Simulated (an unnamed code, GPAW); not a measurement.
**Accuracy in the optics of BaPb2N2 (model structure)**

How far do the settings move the optical read-outs of BaPb2N2 (model structure)? The cell was made here by substitution or stacking, whether or not such a phase is known. The cell is first relaxed with the unnamed code.

Method: DFT, revPBE, plane-wave PAW (GPAW data sets), scalar-relativistic, RPA, optical limit, in GPAW 26.7.0.

This is a report of a sequence of runs, with most program output left out.

**1. The starting structure**

The cell holds 5 atoms: 2 Pb, 1 Ba and 2 N. Its edges and angles: a = 3.685 Å, b = 3.685 Å, c = 35.747 Å, α = 90.0°, β = 90.0°, γ = 120.0°. All Sr replaced by Ba in a single layer of SrPb2N2. Vacuum lies along c. The height across the vacuum is the one that the program set for its solve, not the one typed.

**2. Relaxation**

Spectra hang on bond lengths, so the cell is first brought to its minimum.

This step: DFT, revPBE, plane-wave PAW, default files, scalar-relativistic, relaxation (unnamed code).

Input file input.yaml:

```yaml
crystal:
  lattice:
    - [3.6849457602, 5.8e-09, 0.0]
    - [-1.8424728851, 3.191256637, 0.0]
    - [0.0, 0.0, 21.80736046]
  atoms:
    - { symbol: Pb, position: [0.0, 0.0, 0.36303825] }
    - { symbol: Pb, position: [0.3333333333, 0.6666666667, 0.63696175] }
    - { symbol: Ba, position: [0.6666666667, 0.3333333333, 0.5] }
    - { symbol: "N", position: [0.0, 0.0, 0.57709812] }
    - { symbol: "N", position: [0.3333333333, 0.6666666667, 0.42290188] }
  periodic: [true, true, false]
kpoints:
  mp_grid: { grid: [7, 7, 1] }
scf:
  occupations: { method: fermi_dirac, width: 0.05 }
hamiltonian:
  xc: revpbe
output:
  forces: true
  stress: true
relax:
  f_tol: 0.02
  max_steps: 50
  cell: {}
```

Run with:

```console
dft run input.yaml --threads 1 --pin off --max-ram 4096MiB --backend cpu --events-out ev --progress --plain --runs-dir out
```

Elapsed: 50 s, on 1 thread of Arm Neoverse V1, shared host; peak memory 0.57 GiB.

With the open boundary the program solves in a cell lengthened to 35.7 Å along the normal; volumes below are of that cell.

The steps of the relaxation:

```
step  energy less that of the first step (eV)  largest force component (eV/Å)  volume (Å³)
   1                                   0.0000                          0.6988       420.37
   2                                  -0.0637                          0.5368       429.86
   3                                  -0.0902                          0.2290       426.43
   4                                  -0.0938                          0.0847       432.07
   5                                  -0.0984                          0.0053       429.55
  6*                                  -0.1010                          0.0057       429.55
```

Relaxation steps marked * repeat the geometry before them on a plane-wave basis chosen anew for their cell, so energy and pressure can jump there.

Forces are held to the 12 operations that the run works with; a distortion that breaks them can't arise in this run.

```
cell as run  before  after  change
      a (Å)   3.685  3.725  +1.1 %
      b (Å)   3.685  3.725  +1.1 %
```

The atoms that moved most (Å, along periodic axes as changes of fractional coordinates times the final cell, across vacuum about the mean position):

```
atom     dx     dy      dz  length
  N5  0.000  0.000  -0.118   0.118
  N4  0.000  0.000   0.118   0.118
 Pb2  0.000  0.000   0.075   0.075
 Pb1  0.000  0.000  -0.075   0.075
```

The relaxed structure:

```xyz
5
Lattice="3.7250 0.0000 0.0000 -1.8625 3.2259 0.0000 0.0000 0.0000 35.7471" Properties=species:S:1:pos:R:3
Pb    0.0000    0.0000    7.8424
Pb    0.0000    2.1506   13.9650
Ba    1.8625    1.0753   10.9037
N     0.0000    0.0000   12.7033
N     0.0000    2.1506    9.1041
```

The relaxation ends with a largest force component of 0.0057 eV/Å.

**3. Ground state**

First the ground state: is it a metal or has it a gap?

This step: DFT, revPBE, plane-wave PAW (GPAW data sets), scalar-relativistic, ground state (GPAW 26.7.0).

The cell differs from the one that the last finished run ended in (c 35.747 → 21.807 Å).

Input file gs.py:

```python
from ase import Atoms
from ase.dft.bandgap import bandgap
from gpaw import GPAW, PW, FermiDirac

atoms = Atoms(['Pb', 'Pb', 'Ba', 'N', 'N'],
              cell=[[3.724959079282, 0.000000005816, 0.000000000000],
                    [-1.862479544677, 3.225909187808, 0.000000000000],
                    [0.000000000000, 0.000000000000, 21.807360460000]],
              scaled_positions=[[1.000000000000, 1.000000000000, 0.359621022400],
                                [0.333333333333, 0.666666666667, 0.640378977600],
                                [0.666666666667, 0.333333333333, 0.500000000000],
                                [1.000000000000, 1.000000000000, 0.582522054400],
                                [0.333333333333, 0.666666666667, 0.417477945600]],
              pbc=[True, True, False])
atoms.calc = GPAW(mode=PW(450), xc='revPBE', kpts={'size': (7, 7, 1), 'gamma': True},
                  occupations=FermiDirac(0.05), maxiter=150, txt='gs.txt')
print('energy (eV)', atoms.get_potential_energy())
print('Fermi level (eV)', atoms.calc.get_fermi_level())
print('valence electrons', atoms.calc.get_number_of_electrons())
print('gap (eV)', bandgap(atoms.calc, output=None)[0])
print('direct gap (eV)', bandgap(atoms.calc, direct=True, output=None)[0])
atoms.calc.write('gs.gpw')
```

Run with:

```console
OMP_NUM_THREADS=1 python gs.py
```

Read-outs, printed or worked out from the files:

```
energy                 : -22.66 eV
Fermi energy           : 1.208 eV
gap on the k-mesh      : 1.077 eV
direct gap on the mesh : 1.077 eV
electrons              : 48
```

There is a gap, 1.08 eV on this mesh (points off the mesh can give less), so no carriers' term is needed.

**4. Bands for the response**

At the fixed density, many empty bands are solved on the mesh of the response, since the spectrum sums over them.

This step: DFT, revPBE, plane-wave PAW (GPAW data sets), scalar-relativistic, bands at fixed density (GPAW 26.7.0).

Input file nscf.py:

```python
from ase.dft.bandgap import bandgap
from gpaw import GPAW, FermiDirac

calc = GPAW('gs.gpw').fixed_density(kpts={'size': (14, 14, 1), 'gamma': True}, nbands=79, convergence={'bands': 73},
                                    occupations=FermiDirac(0.001), txt='nscf.txt')
print('gap (eV)', bandgap(calc, output=None)[0])
print('direct gap (eV)', bandgap(calc, direct=True, output=None)[0])
print('top band over the Fermi level (eV)', min(calc.get_eigenvalues(kpt=k)[72] for k in range(len(calc.get_ibz_k_points()))) - calc.get_fermi_level())
calc.write('full.gpw', mode='all')
```

Run with:

```console
OMP_NUM_THREADS=1 python nscf.py
```

This step gave:

| Quantity | Value |
| --- | --- |
| gap on the k-mesh | 1.076 eV |

**5. Dielectric function, RPA**

Transitions between filled and empty bands, summed over the zone, give the optical response, so mesh, band count and broadening shape it.

The induced potential is part of this response.

This step: DFT, revPBE, plane-wave PAW (GPAW data sets), scalar-relativistic, RPA, optical limit (GPAW 26.7.0).

Input file df.py:

```python
from gpaw.response.df import DielectricFunction

df = DielectricFunction('full.gpw', frequencies={'type': 'nonlinear', 'domega0': 0.03, 'omega2': 8},
                        ecut=50,
                        eta=0.2,
                        nbands=73,
                        truncation='2D',
                        txt='df.txt')
for direction in ['x', 'z']:
    df.get_polarizability(xc='RPA', direction=direction, filename=f'df_{direction}.csv')
```

Run with:

```console
OMP_NUM_THREADS=1 python df.py
```

Numbers from this step:

- static polarisability along x: 7.221 Å

The absorbance of the free sheet, E ∥ x has structure finer than the step of the table below, so its rows give means over 0.5 eV, whole bins alone (the curve runs from 0 to 17.5 eV). Peaks (eV: height): 3.18: 19.0, 5.97: 17.7, 15.44: 7.04.

Sum at mesh points, not converged in k; values under the direct gap are tails of Lorentzian lines. The absorbance of the free sheet, E ∥ x by photon energy; means over each step:

photon energy (eV), absorbance of the free sheet, E ∥ x (%) and a bar:
```
      0.5        0.1 
      1.0        0.3 
      1.5        1.5 ##
      2.0        4.1 #######
      2.5        9.7 ################
      3.0       17.3 #############################
      3.5       17.7 #############################
      4.0       18.1 ##############################
      4.5       17.3 #############################
      5.0       14.7 ########################
      5.5       14.8 #########################
      6.0       16.8 ############################
      6.5       12.5 #####################
      7.0        9.6 ################
      7.5        8.4 ##############
      8.0        7.1 ############
      8.5        7.2 ############
      9.0        7.4 ############
      9.5        7.1 ############
     10.0        6.2 ##########
     10.5        5.5 #########
     11.0        5.1 ########
     11.5        4.6 ########
     12.0        4.5 #######
     12.5        4.8 ########
     13.0        5.7 #########
     13.5        6.0 ##########
     14.0        5.6 #########
     14.5        6.3 ##########
     15.0        6.8 ###########
     15.5        6.8 ###########
     16.0        6.4 ###########
     16.5        5.9 ##########
     17.0        5.8 ##########
```

**6. Fewer bands**

Against step 5, at the same geometry, the band count changes.

How many empty bands does the window need?

Edit df.py of step 5 so:

```diff
@@ -5,6 +5,6 @@
                         eta=0.2,
-                        nbands=73,
+                        nbands=40,
                         truncation='2D',
                         txt='df.txt')
-for direction in ['x', 'z']:
+for direction in ['x']:
     df.get_polarizability(xc='RPA', direction=direction, filename=f'df_{direction}.csv')
```

Run with:

```console
OMP_NUM_THREADS=1 python df.py
```

This step gave:

| Item | Value |
| --- | --- |
| static polarisability along x | 7.101 Å |

The runs together. Table of absorbance of the free sheet by photon energy; read off at these points:

```
photon energy (eV)  base run (%)  fewer bands (%)
              0.00             0                0
              0.50        0.0480           0.0479
              1.00         0.261            0.260
              1.50          1.39             1.39
              2.00          4.44             4.43
              2.50          9.72             9.68
              3.00          17.8             17.7
              3.18          19.0             19.0
              3.50          17.7             17.7
              4.00          18.6             18.6
              4.50          17.5             17.6
              5.00          14.5             14.6
              5.50          14.6                -
              6.00          17.6                -
              6.50          12.3                -
              7.00          9.58                -
              7.50          8.54                -
              8.00          7.01                -
              8.50          7.38                -
              9.00          7.34                -
              9.50          7.13                -
             10.00          6.18                -
             10.50          5.53                -
             11.00          5.13                -
             11.50          4.63                -
             12.00          4.54                -
             12.50          4.76                -
             13.00          5.81                -
             13.50          6.08                -
             14.00          5.47                -
             14.50          6.25                -
             15.00          6.80                -
             15.44          7.04                -
             15.50          6.91                -
             16.00          6.53                -
             16.50          5.87                -
             17.00          5.88                -
```

The static polarisability goes from 7.22 to 7.10 Å.

**7. Local-field cutoff, 130 eV**

The size of the dielectric matrix is changed.

Input file df.py:

```python
from gpaw.response.df import DielectricFunction

df = DielectricFunction('full.gpw', frequencies={'type': 'nonlinear', 'domega0': 0.03, 'omega2': 8},
                        ecut=130,
                        eta=0.2,
                        nbands=73,
                        truncation='2D',
                        txt='df.txt')
for direction in ['z']:
    df.get_polarizability(xc='RPA', direction=direction, filename=f'df_{direction}.csv')
```

Run with:

```console
OMP_NUM_THREADS=1 python df.py
```

The run ended with an error.

**8. Broadening, 0.5 eV**

The broadening is typed; it stands in for lifetimes and for the finite mesh, and it sets peak heights.

Input file df.py:

```python
from gpaw.response.df import DielectricFunction

df = DielectricFunction('full.gpw', frequencies={'type': 'nonlinear', 'domega0': 0.03, 'omega2': 8},
                        ecut=50,
                        eta=0.5,
                        nbands=73,
                        truncation='2D',
                        txt='df.txt')
for direction in ['x']:
    df.get_polarizability(xc='RPA', direction=direction, filename=f'df_{direction}.csv')
```

Run with:

```console
OMP_NUM_THREADS=1 python df.py
```

Read-outs, printed or worked out from the files:

* static polarisability along x: 7.080 Å

The absorbance of the free sheet has structure finer than the step of the table below, so its rows give means over 0.5 eV, whole bins alone (the curve runs from 0 to 17.5 eV). Peaks (eV: height): base run 3.18: 19.0, 5.97: 17.7, 15.44: 7.04; broadening, 0.5 eV 4.11: 16.4.

The runs together. Absorbance of the free sheet against photon energy; means over each step:

```
photon energy (eV)  base run (%)  broadening, 0.5 eV (%)
               0.5        0.0540                   0.124
               1.0         0.287                   0.587
               1.5          1.50                    1.89
               2.0          4.14                    4.45
               2.5          9.66                    8.84
               3.0          17.3                    13.8
               3.5          17.7                    15.8
               4.0          18.1                    16.3
               4.5          17.3                    16.0
               5.0          14.7                    14.9
               5.5          14.8                    14.6
               6.0          16.8                    14.7
               6.5          12.5                    12.7
               7.0          9.56                    10.4
               7.5          8.39                    9.04
               8.0          7.06                    8.04
               8.5          7.25                    7.69
               9.0          7.35                    7.54
               9.5          7.10                    7.18
              10.0          6.24                    6.58
              10.5          5.53                    5.99
              11.0          5.10                    5.54
              11.5          4.64                    5.19
              12.0          4.51                    5.07
              12.5          4.79                    5.27
              13.0          5.74                    5.72
              13.5          5.96                    5.93
              14.0          5.59                    5.96
              14.5          6.30                    6.30
              15.0          6.84                    6.63
              15.5          6.82                    6.63
              16.0          6.44                    6.41
              16.5          5.89                    6.12
              17.0          5.85                    5.98
```

The static polarisability goes from 7.22 to 7.08 Å.

**9. Scissors of 1 eV**

The gap is opened by hand; the transitions move up and the static response falls.

Edit df.py of step 8 so:

```diff
@@ -4,5 +4,6 @@
                         ecut=50,
-                        eta=0.5,
+                        eta=0.2,
                         nbands=73,
                         truncation='2D',
+                        eshift=1,
                         txt='df.txt')
```

Run with:

```console
OMP_NUM_THREADS=1 python df.py
```

Read-outs, printed or worked out from the files:

- static polarisability along x: 5.713 Å

The sum runs over mesh points 0.14 Å⁻¹ apart with no interpolation, so peaks are partly noise of the mesh and static values carry its error.

The absorbance of the free sheet has structure finer than the step of the table below, so its rows give means over 0.5 eV, whole bins alone (the curve runs from 0 to 17.5 eV). Peaks (eV: height): base run 3.18: 19.0, 5.97: 17.7, 15.44: 7.04; scissors of 1 eV 4.16: 23.6, 6.99: 20.2.

The runs together. Table of absorbance of the free sheet by photon energy; means over each step:

```
photon energy (eV)  base run (%)  scissors of 1 eV (%)
               0.5        0.0540                0.0202
               1.0         0.287                0.0852
               1.5          1.50                 0.236
               2.0          4.14                 0.641
               2.5          9.66                  2.51
               3.0          17.3                  6.13
               3.5          17.7                  12.9
               4.0          18.1                  21.8
               4.5          17.3                  21.6
               5.0          14.7                  21.6
               5.5          14.8                  20.4
               6.0          16.8                  17.3
               6.5          12.5                  17.1
               7.0          9.56                  19.2
               7.5          8.39                  14.2
               8.0          7.06                  10.9
               8.5          7.25                  9.51
               9.0          7.35                  7.97
               9.5          7.10                  8.10
              10.0          6.24                  8.17
              10.5          5.53                  7.87
              11.0          5.10                  6.89
              11.5          4.64                  6.10
              12.0          4.51                  5.61
              12.5          4.79                  5.09
              13.0          5.74                  4.93
              13.5          5.96                  5.22
              14.0          5.59                  6.24
              14.5          6.30                  6.48
              15.0          6.84                  6.04
              15.5          6.82                  6.77
              16.0          6.44                  7.33
              16.5          5.89                  7.29
              17.0          5.85                  6.87
```

The static polarisability goes from 7.22 to 5.71 Å.

**10. Coarser mesh, 6×6×1**

A change of the response mesh tests the sum over the zone.

This step: DFT, revPBE, plane-wave PAW (GPAW data sets), scalar-relativistic, bands at fixed density (GPAW 26.7.0).

Edit nscf.py of step 4 so:

```diff
@@ -3,3 +3,3 @@
 
-calc = GPAW('gs.gpw').fixed_density(kpts={'size': (14, 14, 1), 'gamma': True}, nbands=79, convergence={'bands': 73},
+calc = GPAW('gs.gpw').fixed_density(kpts={'size': (6, 6, 1), 'gamma': True}, nbands=79, convergence={'bands': 73},
                                     occupations=FermiDirac(0.001), txt='nscf.txt')
```

Run with:

```console
OMP_NUM_THREADS=1 python nscf.py
```

Read-outs, printed or worked out from the files:

```
gap on the k-mesh : 1.077 eV
```

[end of part 1 of 2]

[Machine, clock and banner lines and Python warnings are left out of the logs.]

[Logs are printed without paths, hosts, clocks, repeated set-up lines and the standing remarks that a program may print on its own settings, such as how far it seeks lower states.]

[Hosts, paths, dates, database ids (printed as entryN), source tags and the programs' standing remarks are cut or masked in the printed files.]
